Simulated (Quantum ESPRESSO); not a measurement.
# MnRh: turning two sublattices against each other, part 2 of 2

Aim: the energy of MnRh as two sets of moments turn from parallel to opposed.

Quantum ESPRESSO 7.5; LDA; plane waves with GBRV 1.5 LDA potentials, no spin-orbit coupling.

So far, absolute magnetization (μB): step 2 (the collinear order that defines the sublattices) 6.12; step 3 (ferromagnetic, Kohn–Sham states 43, start moments [3.5, 3.5 …) 6.62.

### Step 4. Angle 0°, no penalty

The two sets tilt by half the angle to either side of z. A collinear state is stationary and needs no penalty.

Input file pw.in:

```
&CONTROL
  calculation = 'scf'
  prefix = 'pwscf'
  outdir = './tmp'
  pseudo_dir = './pseudo'
  disk_io = 'nowf'
/
&SYSTEM
  ibrav = 0
  celldm(1) = 8
  nat = 4
  ntyp = 2
  ecutwfc = 34
  ecutrho = 238
  nbnd = 78
  occupations = 'smearing'
  smearing = 'fd'
  degauss = 0.00734986
  noncolin = .true.
  starting_magnetization(1) = 0.1933
  angle1(1) = 0
  angle2(1) = 0
  starting_magnetization(2) = 0
/
&ELECTRONS
  conv_thr = 4d-08
  electron_maxstep = 150
  mixing_beta = 0.3
/
ATOMIC_SPECIES
Mn     54.9380 mn_lda_v1.5.uspp.F.UPF
Rh    102.9055 rh_lda_v1.4.uspp.F.UPF
CELL_PARAMETERS alat
   1.3128539895728    0.0000000000000    0.0000000000000
   0.6564269947864    0.6564269947864    0.0000000000000
   0.6564269947864    0.0000000000000    0.8409281254585
ATOMIC_POSITIONS crystal
Mn      0.0000000000    0.0000000000    0.0000000000
Mn      0.5000000000    0.0000000000    0.0000000000
Rh      0.7500000000    0.5000000000    0.5000000000
Rh      0.2500000000    0.5000000000    0.5000000000
K_POINTS automatic
3 6 6 0 0 0
```

The run is started by

```
$ OMP_NUM_THREADS=1 mpirun -n 4 pw.x -nk 4 -in pw.in > pw.out
```

The log of the run:

```text
[banner, memory and clock lines left out]
Program PWSCF v.7.5 starts

     Found identity + ( -0.5000  0.0000  0.0000) symmetry
     This is a supercell, fractional translations are disabled
     Message from routine setup:
     using ibrav=0 with symmetry is DISCOURAGED, use correct ibrav instead

     bravais-lattice index     =            0
     lattice parameter (alat)  =       8.0000  a.u.
     unit-cell volume          =     371.0494 (a.u.)^3
     number of atoms/cell      =            4
     number of atomic types    =            2
     number of electrons       =        60.00
     number of Kohn-Sham states=           78
     kinetic-energy cutoff     =      34.0000  Ry
     charge density cutoff     =     238.0000  Ry
     scf convergence threshold =      4.0E-08
     mixing beta               =       0.3000
     number of iterations used =            8  plain     mixing
     Exchange-correlation=  SLA  PZ   NOGX NOGC
                           (   1   1   0   0   0   0   0)
     Noncollinear calculation without spin-orbit

     [... lines left out ...]
     PseudoPot. # 1 for Mn read from file:
     mn_lda_v1.5.uspp.F.UPF
     Pseudo is Ultrasoft + core correction, Zval = 15.0

     PseudoPot. # 2 for Rh read from file:
     rh_lda_v1.4.uspp.F.UPF
     Pseudo is Ultrasoft + core correction, Zval = 15.0

     atomic species   valence    mass     pseudopotential
     Mn               15.00    54.93800     Mn( 1.00)
     Rh               15.00   102.90550     Rh( 1.00)

     16 Sym. Ops., with inversion, found

   Cartesian axes

     site n.     atom                  positions (alat units)
         1        Mn     tau(   1) = (   0.0000000   0.0000000   0.0000000  )
         2        Mn     tau(   2) = (   0.6564270   0.0000000   0.0000000  )
         3        Rh     tau(   3) = (   1.6410675   0.3282135   0.4204641  )
         4        Rh     tau(   4) = (   0.9846405   0.3282135   0.4204641  )

     number of k points=    20  Fermi-Dirac smearing, width (Ry)=  0.0073

     Dense  grid:    22949 G-vectors     FFT dimensions: (  54,  40,  45)

     Smooth grid:     9981 G-vectors     FFT dimensions: (  40,  27,  32)

     Check: negative core charge=   -0.000022
     Generating pointlists ...
     new r_m :   0.2583 (alat units)  2.0668 (a.u.) for type    1
     new r_m :   0.2583 (alat units)  2.0668 (a.u.) for type    2

     Initial potential from superposition of free atoms

     starting charge      57.9997, renormalised to      60.0000

     negative rho (up, down):  1.067E-01 0.000E+00

     atom number    1 relative position :    0.0000   0.0000   0.0000
     charge :    13.858952  (integrated on a sphere of radius 0.258)
     magnetization :          0.000000    0.000000    2.623074
     magnetization/charge:    0.000000    0.000000    0.189269
     polar coord.: r, theta, phi [deg] :     2.623074    0.000000  360.000000

     atom number    2 relative position :    0.6564   0.0000   0.0000
     charge :    13.858952  (integrated on a sphere of radius 0.258)
     magnetization :          0.000000    0.000000    2.623074
     magnetization/charge:    0.000000    0.000000    0.189269
     polar coord.: r, theta, phi [deg] :     2.623074    0.000000  360.000000

     atom number    3 relative position :    1.6411   0.3282   0.4205
     charge :    13.456892  (integrated on a sphere of radius 0.258)
     magnetization :          0.000000    0.000000    0.053542
     magnetization/charge:    0.000000    0.000000    0.003979
     polar coord.: r, theta, phi [deg] :     0.053542    0.000000  360.000000

     atom number    4 relative position :    0.9846   0.3282   0.4205
     charge :    13.456892  (integrated on a sphere of radius 0.258)
     magnetization :          0.000000    0.000000    0.053542
     magnetization/charge:    0.000000    0.000000    0.003979
     polar coord.: r, theta, phi [deg] :     0.053542    0.000000  360.000000

     Starting wfcs are  100 randomized atomic wfcs

     Self-consistent Calculation

     iteration #  1     ecut=    34.00 Ry     beta= 0.30
     Davidson diagonalization with overlap
     ethr =  1.00E-02,  avg # of iterations =  2.0

     negative rho (up, down):  1.090E-01 0.000E+00

     total energy              =    -764.21709147 Ry
     estimated scf accuracy    <       4.33417823 Ry

     total magnetization       =    -0.00    -0.00     3.73 Bohr mag/cell
     absolute magnetization    =     3.93 Bohr mag/cell

     [... further iterations left out ...]

     iteration # 17     ecut=    34.00 Ry     beta= 0.30
     Davidson diagonalization with overlap
     ethr =  3.31E-10,  avg # of iterations =  3.2

     negative rho (up, down):  1.105E-01 0.000E+00

     atom number    1 relative position :    0.0000   0.0000   0.0000
     charge :    13.563956  (integrated on a sphere of radius 0.258)
     magnetization :         -0.000000   -0.000000    3.013232
     magnetization/charge:   -0.000000   -0.000000    0.222150
     polar coord.: r, theta, phi [deg] :     3.013232    0.000000  360.000000

     atom number    2 relative position :    0.6564   0.0000   0.0000
     charge :    13.563974  (integrated on a sphere of radius 0.258)
     magnetization :         -0.000000   -0.000000    3.013227
     magnetization/charge:   -0.000000   -0.000000    0.222149
     polar coord.: r, theta, phi [deg] :     3.013227    0.000000  360.000000

     atom number    3 relative position :    1.6411   0.3282   0.4205
     charge :    13.093773  (integrated on a sphere of radius 0.258)
     magnetization :         -0.000000    0.000000    0.126462
     magnetization/charge:   -0.000000    0.000000    0.009658
     polar coord.: r, theta, phi [deg] :     0.126462    0.000000  360.000000

     atom number    4 relative position :    0.9846   0.3282   0.4205
     charge :    13.093773  (integrated on a sphere of radius 0.258)
     magnetization :         -0.000000    0.000000    0.126462
     magnetization/charge:   -0.000000    0.000000    0.009658
     polar coord.: r, theta, phi [deg] :     0.126462    0.000000  360.000000

     End of self-consistent calculation

     [... lines left out ...]
     the Fermi energy is    17.9942 ev

!    total energy              =    -765.00873891 Ry
     estimated scf accuracy    <       0.00000003 Ry
     smearing contrib. (-TS)   =      -0.01293257 Ry
     internal energy E=F+TS    =    -764.99580634 Ry

     The total energy is F=E-TS. E is the sum of the following terms:
     one-electron contribution =    -238.80514990 Ry
     hartree contribution      =     160.05209082 Ry
     xc contribution           =    -112.04698805 Ry
     ewald contribution        =    -574.19575922 Ry

     total magnetization       =    -0.00    -0.00     6.48 Bohr mag/cell
     absolute magnetization    =     6.62 Bohr mag/cell

     convergence has been achieved in  17 iterations
```

Wall time 43 s (4 MPI ranks of Arm Neoverse V1, shared host); peak memory 0.48 GiB.

Spin moment in the atom's sphere by atom:

| atom | x (μB) | y (μB) | z (μB) | size |
| --- | --- | --- | --- | --- |
| Mn1 | 0.00 | 0.00 | 3.01 | 3.01 |
| Mn2 | 0.00 | 0.00 | 3.01 | 3.01 |
| Rh3 | 0.00 | 0.00 | 0.13 | 0.13 |
| Rh4 | 0.00 | 0.00 | 0.13 | 0.13 |

Read from the output:

```yaml
smearing_term_ts: 0.1760 eV
magnetization: 0, 0, 6.483 μB
absolute_magnetization: 6.622 μB
final_state: ferromagnetic
```

### Step 5. Angle 45°, lambda 0.5 Ry

A penalty pulls the polar angle of each moment to the typed one; its size and its azimuth are free.

pw.in: that of step 4 with these lines changed.

```diff
@@ -11,3 +11,3 @@
   nat = 4
-  ntyp = 2
+  ntyp = 3
   ecutwfc = 34
@@ -20,5 +20,12 @@
   starting_magnetization(1) = 0.1933
-  angle1(1) = 0
+  angle1(1) = 22.5
   angle2(1) = 0
-  starting_magnetization(2) = 0
+  starting_magnetization(2) = 0.1933
+  angle1(2) = 22.5
+  angle2(2) = 180
+  starting_magnetization(3) = 0.008
+  angle1(3) = 0
+  angle2(3) = 0
+  constrained_magnetization = 'atomic direction'
+  lambda = 0.5
 /
@@ -30,3 +37,4 @@
 ATOMIC_SPECIES
-Mn     54.9380 mn_lda_v1.5.uspp.F.UPF
+Mn1    54.9380 mn_lda_v1.5.uspp.F.UPF
+Mn2    54.9380 mn_lda_v1.5.uspp.F.UPF
 Rh    102.9055 rh_lda_v1.4.uspp.F.UPF
@@ -37,4 +45,4 @@
 ATOMIC_POSITIONS crystal
-Mn      0.0000000000    0.0000000000    0.0000000000
-Mn      0.5000000000    0.0000000000    0.0000000000
+Mn1     0.0000000000    0.0000000000    0.0000000000
+Mn2     0.5000000000    0.0000000000    0.0000000000
 Rh      0.7500000000    0.5000000000    0.5000000000
```

The log of the run:

```text
     [... lines left out ...]
Program PWSCF v.7.5 starts
     [... lines left out ...]
     number of atoms/cell      =            4
     [... lines left out ...]
     number of electrons       =        60.00
     number of Kohn-Sham states=           78
     kinetic-energy cutoff     =      34.0000  Ry
     charge density cutoff     =     238.0000  Ry
     scf convergence threshold =      4.0E-08
     [... lines left out ...]
     Noncollinear calculation without spin-orbit
     [... lines left out ...]
      4 Sym. Ops., with inversion, found
     [... lines left out ...]
     number of k points=    40  Fermi-Dirac smearing, width (Ry)=  0.0073
     [... lines left out ...]
     iteration # 16     ecut=    34.00 Ry     beta= 0.30
     [... lines left out ...]
     constraint energy (Ry) =      0.00103123
     atom number    1 relative position :    0.0000   0.0000   0.0000
     [... lines left out ...]
     magnetization :          1.338326   -0.000000    2.637534
     [... lines left out ...]
     atom number    2 relative position :    0.6564   0.0000   0.0000
     [... lines left out ...]
     magnetization :         -1.338285   -0.000000    2.637466
     [... lines left out ...]
     atom number    3 relative position :    1.6411   0.3282   0.4205
     [... lines left out ...]
     magnetization :          0.000001   -0.000000    0.101200
     [... lines left out ...]
     atom number    4 relative position :    0.9846   0.3282   0.4205
     [... lines left out ...]
     magnetization :          0.000001   -0.000000    0.101200
     [... lines left out ...]
     the Fermi energy is    17.9792 ev
!    total energy              =    -765.01732965 Ry
     estimated scf accuracy    <       0.00000001 Ry
     smearing contrib. (-TS)   =      -0.01128328 Ry
     [... lines left out ...]
     total magnetization       =     0.00     0.00     5.65 Bohr mag/cell
     absolute magnetization    =     6.48 Bohr mag/cell
     [... lines left out ...]
     convergence has been achieved in  16 iterations
```

Wall time 75 s (4 MPI ranks); peak memory 0.6 GiB; 5 min of CPU time.

Spin moment in the atom's sphere by atom:

| atom | x (μB) | y (μB) | z (μB) | size |
| --- | --- | --- | --- | --- |
| Mn1 | 1.34 | 0.00 | 2.64 | 2.96 |
| Mn2 | -1.34 | 0.00 | 2.64 | 2.96 |
| Rh3 | 0.00 | 0.00 | 0.10 | 0.10 |
| Rh4 | 0.00 | 0.00 | 0.10 | 0.10 |

Numbers from this step:

```yaml
smearing_term_ts: 0.1535 eV
magnetization: 0, 0, 5.65 μB
absolute_magnetization: 6.481 μB
penalty_energy: 14.03 meV
final_state: non-collinear
```

### Step 6. Angle 90°, lambda 0.5 Ry

pw.in: that of step 5 with these lines changed.

```diff
@@ -20,8 +20,8 @@
   starting_magnetization(1) = 0.1933
-  angle1(1) = 22.5
+  angle1(1) = 45
   angle2(1) = 0
   starting_magnetization(2) = 0.1933
-  angle1(2) = 22.5
+  angle1(2) = 45
   angle2(2) = 180
-  starting_magnetization(3) = 0.008
+  starting_magnetization(3) = 0.006
   angle1(3) = 0
```

The log of the run:

```text
     [... lines left out ...]
Program PWSCF v.7.5 starts
     [... lines left out ...]
     number of atoms/cell      =            4
     [... lines left out ...]
     number of electrons       =        60.00
     number of Kohn-Sham states=           78
     kinetic-energy cutoff     =      34.0000  Ry
     charge density cutoff     =     238.0000  Ry
     scf convergence threshold =      4.0E-08
     [... lines left out ...]
     Noncollinear calculation without spin-orbit
     [... lines left out ...]
      4 Sym. Ops., with inversion, found
     [... lines left out ...]
     number of k points=    40  Fermi-Dirac smearing, width (Ry)=  0.0073
     [... lines left out ...]
     iteration # 16     ecut=    34.00 Ry     beta= 0.30
     [... lines left out ...]
     constraint energy (Ry) =      0.00021718
     atom number    1 relative position :    0.0000   0.0000   0.0000
     [... lines left out ...]
     magnetization :          2.105877    0.000000    2.020735
     [... lines left out ...]
     atom number    2 relative position :    0.6564   0.0000   0.0000
     [... lines left out ...]
     magnetization :         -2.105843   -0.000000    2.020700
     [... lines left out ...]
     atom number    3 relative position :    1.6411   0.3282   0.4205
     [... lines left out ...]
     magnetization :          0.000005   -0.000000    0.057466
     [... lines left out ...]
     atom number    4 relative position :    0.9846   0.3282   0.4205
     [... lines left out ...]
     magnetization :          0.000005   -0.000000    0.057466
     [... lines left out ...]
     the Fermi energy is    17.9494 ev
!    total energy              =    -765.02625144 Ry
     estimated scf accuracy    <          2.8E-09 Ry
     smearing contrib. (-TS)   =      -0.01152634 Ry
     [... lines left out ...]
     total magnetization       =     0.00     0.00     4.29 Bohr mag/cell
     absolute magnetization    =     6.33 Bohr mag/cell
     [... lines left out ...]
     convergence has been achieved in  16 iterations
```

The job ended after 75 s (4 MPI ranks; peak memory 0.6 GiB; 5 min of CPU time).

Read from the output:

```yaml
smearing_term_ts: 0.1568 eV
magnetization: 0, 0, 4.285 μB
absolute_magnetization: 6.331 μB
penalty_energy: 2.955 meV
final_state: non-collinear
largest_moment: 2.919 μB
```

### Step 7. Angle 180°, no penalty

pw.in: that of step 6 with these lines changed.

```diff
@@ -20,12 +20,8 @@
   starting_magnetization(1) = 0.1933
-  angle1(1) = 45
+  angle1(1) = 90
   angle2(1) = 0
   starting_magnetization(2) = 0.1933
-  angle1(2) = 45
+  angle1(2) = 90
   angle2(2) = 180
-  starting_magnetization(3) = 0.006
-  angle1(3) = 0
-  angle2(3) = 0
-  constrained_magnetization = 'atomic direction'
-  lambda = 0.5
+  starting_magnetization(3) = 0
 /
```

The log of the run:

```text
     [... lines left out ...]
Program PWSCF v.7.5 starts
     [... lines left out ...]
     number of atoms/cell      =            4
     [... lines left out ...]
     number of electrons       =        60.00
     number of Kohn-Sham states=           78
     kinetic-energy cutoff     =      34.0000  Ry
     charge density cutoff     =     238.0000  Ry
     scf convergence threshold =      4.0E-08
     [... lines left out ...]
     Noncollinear calculation without spin-orbit
     [... lines left out ...]
      8 Sym. Ops., with inversion, found
     [... lines left out ...]
     number of k points=    32  Fermi-Dirac smearing, width (Ry)=  0.0073
     [... lines left out ...]
     iteration # 15     ecut=    34.00 Ry     beta= 0.30
     [... lines left out ...]
     atom number    1 relative position :    0.0000   0.0000   0.0000
     [... lines left out ...]
     magnetization :          2.895368    0.000000    0.000000
     [... lines left out ...]
     atom number    2 relative position :    0.6564   0.0000   0.0000
     [... lines left out ...]
     magnetization :         -2.895527   -0.000000    0.000000
     [... lines left out ...]
     atom number    3 relative position :    1.6411   0.3282   0.4205
     [... lines left out ...]
     magnetization :         -0.000009   -0.000000   -0.000000
     [... lines left out ...]
     atom number    4 relative position :    0.9846   0.3282   0.4205
     [... lines left out ...]
     magnetization :         -0.000009   -0.000000   -0.000000
     [... lines left out ...]
     the Fermi energy is    17.9367 ev
!    total energy              =    -765.03388515 Ry
     estimated scf accuracy    <       0.00000001 Ry
     smearing contrib. (-TS)   =      -0.01337928 Ry
     [... lines left out ...]
     total magnetization       =    -0.00     0.00     0.00 Bohr mag/cell
     absolute magnetization    =     6.12 Bohr mag/cell
     convergence has been achieved in  15 iterations
```

The job ended after 59 s (4 MPI ranks; peak memory 0.58 GiB; 3.9 min of CPU time).

Numbers from this step:

```yaml
smearing_term_ts: 0.1820 eV
magnetization: 0, 0, 0 μB
absolute_magnetization: 6.121 μB
final_state: antiferromagnetic
largest_moment: 2.896 μB
```

### Step 8. The angles together

Not every run of the table is shown above.

Canting:

| lambda (Ry) | typed angle (degrees) | final angle (degrees) | energy less that at the first angle (meV a seeded atom) | penalty energy, not in the total (meV a cell) | largest site moment (μB) | CPU time (s) |
| --- | --- | --- | --- | --- | --- | --- |
| - | 0 | 0 | 0 | 0 | 3.013 | 170.8 |
| 0.5 | 45 | 53.81 | -58.44 | 14.03 | 2.958 | 299.2 |
| 0.5 | 90 | 92.36 | -119.1 | 2.955 | 2.919 | 299.6 |
| 0.5 | 135 | 135.6 | -157 | 0.3629 | 2.906 | 427.4 |
| - | 180 | 180 | -171.1 | 0 | 2.896 | 236.5 |

A fit to E = E0 − A cos θ − B cos² θ gives A = -83.7 meV and B = -30.7 meV a seeded atom.

### Step 9. Summary of results

- angle of lowest energy: 180°
- range of the energy: 171 meV a seeded atom
- range of the largest moment: 2.90 to 3.01 μB
- bilinear coefficient A: -83.7 meV
- biquadratic coefficient B: -30.7 meV

What this shows: One run ends 8.8° off its typed angle, so energies belong to the final angles. A is negative, so opposed sublattices are favoured; B is 0.37 of it in size and favours perpendicular moments, a term beyond the Heisenberg model. The largest moment changes by 3.9 % over the angles. This holds for the two sublattices of this cell; other orders were not tried. Without spin–orbit coupling only the angle between the moments matters. The mesh is coarse, so differences of some ten meV can be noise where moments are itinerant. Energies are free energies at an electronic temperature of 1160 K, which lowers moments and differences where the moments are itinerant. The cutoff lies under the 40 Ry that these files are usually run at.

[Logs and program files are shortened in this print: banners, set-up blocks, solver, clock and traceback lines can be left out without a mark of their own.]

[Logs are printed without paths, hosts, clocks, repeated set-up lines and the standing remarks that a program may print on its own settings, such as how far it seeks lower states.]

[Hosts, paths, dates, database ids (printed as entryN), source tags and the programs' standing remarks are cut or masked in the printed files.]

[Where a cell is said to come from a database of computed structures, the database is the Materials Project.]
